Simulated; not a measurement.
# ZrB2 with a B vacancy: unfolded bands, part 3 of 3

Aim: the bands of ZrB2 with a B vacancy unfolded onto the small cell's zone, to see what the defect does to them.

DFT, PBE, plane-wave PAW, default files, scalar-relativistic.

So far. Step 2 (The host crystal): The DOS rests on a finite mesh, so a small value at the Fermi level is uncertain. At the Fermi level the DOS is 0.26 states/eV a cell, and on the broadened curves Zr 4d holds 73 % of the total there.

### Step 4. Unfolding onto the small cell (continued)

Table of broadened DOS, unweighted empty DOS by E, zero at the Fermi level; read off at these points:

```
E (eV)  broadened DOS, unweighted empty DOS (states/eV/cell)
 -0.93                                                3.8e-5
 -0.82                                                2.8e-4
 -0.62                                               0.00833
 -0.53                                                0.0334
 -0.42                                                 0.110
 -0.33                                                 0.300
 -0.12                                                  1.30
 -0.03                                                  2.10
  0.07                                                  2.93
  0.28                                                  3.87
  0.38                                                  3.80
  0.47                                                  3.48
  0.68                                                  2.79
  0.78                                                  2.70
  0.88                                                  2.89
  0.97                                                  3.31
  1.18                                                  4.44
  1.27                                                  4.90
  1.38                                                  5.21
  1.57                                                  5.70
  1.68                                                  6.05
  1.77                                                  6.55
  1.98                                                  7.83
  2.08                                                  8.44
  2.17                                                  8.90
  2.27                                                  9.21
  2.48                                                  9.54
  2.58                                                  9.67
  2.67                                                  9.79
  2.88                                                  10.1
  2.98                                                  10.2
  3.08                                                  10.3
  3.27                                                  10.4
  3.38                                                  10.5
  3.48                                                  10.7
  3.58                                                  11.0
  3.77                                                  11.5
  3.88                                                  11.8
```

Recipe: projected DOS times atomic cross section and asymmetry factor (unpolarised light, 54.7° from the beam), occupied states only, Fermi edge at 20 K, a Lorentzian width of 0.2 eV growing by 0.05 eV per eV of binding energy, and a resolution of 0.2 eV. Curves are cut 10 eV under the photon energy, above any shell that the free atom's threshold puts out of reach, or at the lower edge of the window: 11.2 eV at 21.2 eV, 28.6 eV at 40.8 eV, 28.6 eV at 1253.6 eV, 28.6 eV at 1486.7 eV and 28.6 eV at 5414.7 eV. A star in tables and legends marks shells that hold the states left over by the projection (0.2 % of the filled ones), a stand-in for orbitals that the files don't project on. Matrix elements of the solid and inelastic losses aren't modelled, nor non-dipole terms, which matter above 3 keV.

How the area divides among the shells (%):

```csv
shell,21.2 eV,40.8 eV,1253.6 eV,1486.7 eV,5414.7 eV
B 2s,4.2,6.5,1.5,1.3,0.6
B 2p,29.9,16.7,0.1,0.1,0.0
Zr 4p,0.0,53.7,84.5,86.4,94.5
Zr 4d,65.8,23.0,13.1,11.4,3.4
```

States with weight above 0.08 nearest the zero at Γ of the zone, within the window kept, -9.0 to 3.7 eV (levels that the program groups as degenerate share a row):

```csv
E (eV),"weight, total"
-2.68,0.43
-2.56,0.17
-2.37,0.57
-2.02,0.49
-1.94,0.53
-1.86,0.55
-1.02,0.40
-0.76,0.10
-0.64,0.34
0.84,0.10
```

States with weight above 0.08 nearest the zero at M of the zone, within the window kept, -9.0 to 3.7 eV (levels that the program groups as degenerate share a row):

| E (eV) | weight, total |
| --- | --- |
| -2.82 | 0.15 |
| -2.75 | 0.23 |
| -2.52 | 0.37 |
| -2.02 | 0.38 |
| -1.92 | 0.38 |
| -0.29 | 0.16 |
| 0.15 | 0.09 |
| 2.70 | 0.47 |
| 2.84 | 0.45 |
| 2.86 | 0.40 |

States with weight above 0.08 nearest the zero at K of the zone, within the window kept, -9.0 to 3.7 eV (levels that the program groups as degenerate share a row):

| E (eV) | weight, total |
| --- | --- |
| -2.33 | 0.08 |
| -2.26 | 0.31 |
| -1.92 | 0.84 |
| -1.86 | 0.46 |
| 1.01 | 0.08 |
| 2.09 | 0.95 |
| 2.14 | 0.30 |
| 2.22 | 0.63 |
| 3.61 | 0.39 |
| 3.71 | 0.38 |

States with weight above 0.08 nearest the zero at A of the zone, within the window kept, -9.0 to 3.7 eV (levels that the program groups as degenerate share a row):

```csv
E (eV),"weight, total"
-0.70,0.11
-0.66,0.23
-0.54,0.23
0.46,0.71
0.62,0.74
1.22,0.69
1.23,0.96
1.23,0.92
1.33,0.58
2.01,0.47
```

The largest force component on a free atom is 0.013 eV/Å, so the atoms are at rest for these settings too. At the Fermi level the DOS is 4.91 states/eV a cell, and on the broadened curves Zr 4d holds 62 % of the total there.

### Step 5. What came out

```
least gap of the main run, on its meshes and path                                                       : under 0.05 eV or none
weight of the stored levels near the edges (6 eV each way at most) held by levels of under half a state : 59 %, in 22.2 levels a point
strongest listed peak within 13 eV of the zero, at 1486.7 eV                                            : 1.5 eV binding, mostly Zr 4d
strongest listed peak within 13 eV of the zero, at 21.2 eV                                              : 2.9 eV binding, mostly Zr 4d
Zr 4d centre of the filled part                                                                         : -3.46 eV (3.0 states an atom)
```

In words: In ZrB2 with a B vacancy, 16 % of the unfolded weight of the stored levels near the edges (6 eV each way at most) lies in levels of weight 0.8 or more, which follow one band of the small cell, and 59 % in levels under 0.5; close or degenerate levels can share a band's weight without a visible splitting, and the cell has no clear gap on its mesh. At 21.2 eV the valence spectrum has its highest listed peaks within 10.8 eV at 2.0 eV (Zr 4d) and 2.9 eV (Zr 4d). At 1486.7 eV the valence spectrum has its highest listed peaks within 13 eV at 1.5 eV (Zr 4d), 1.8 eV (Zr 4d), 2.8 eV (Zr 4d) and 9.4 eV (Zr 4d), and the deeper Zr 4p line at 26.3 eV is higher still (without the spin–orbit splitting that a measurement shows). The shell named is the one with most of the intensity, cross sections included, not always the one with most states there. Point labels of the unfolded spectra are those of the small cell's ideal zone; band tables of other cells use their own zones, and a strained cell shifts the points a little. One cell of 23 atoms and one direction of each star were sampled; over many such cells the split levels would merge into broadened bands.

Measured cost of the runs behind these results (PBE, cutoff 420 eV), all on 2 threads of Arm Neoverse V1, shared host:

| run | formula | atoms | k-mesh | dense mesh | wall time |
| --- | --- | --- | --- | --- | --- |
| SCF, bands and DOS | ZrB2 | 3 | 18×18×12 | 24×24×16 | 10 s |
| relaxation of atoms | Zr8B15 | 23 | 6×6×6 | – | 3.4 min |
| SCF, states at listed k-points and DOS | Zr8B15 | 23 | 6×6×6 | – | 2.6 min |

[Logs are printed without paths, hosts, clocks, repeated set-up lines and the standing remarks that a program may print on its own settings, such as how far it seeks lower states.]

[Hosts, paths, dates, database ids (printed as entryN), source tags and the programs' standing remarks are cut or masked in the printed files.]

[Maps of the electrostatic potential energy from the program leave out the sawtooth potential of an applied field or a dipole correction, so their vacuum need not be flat; work functions include it.]
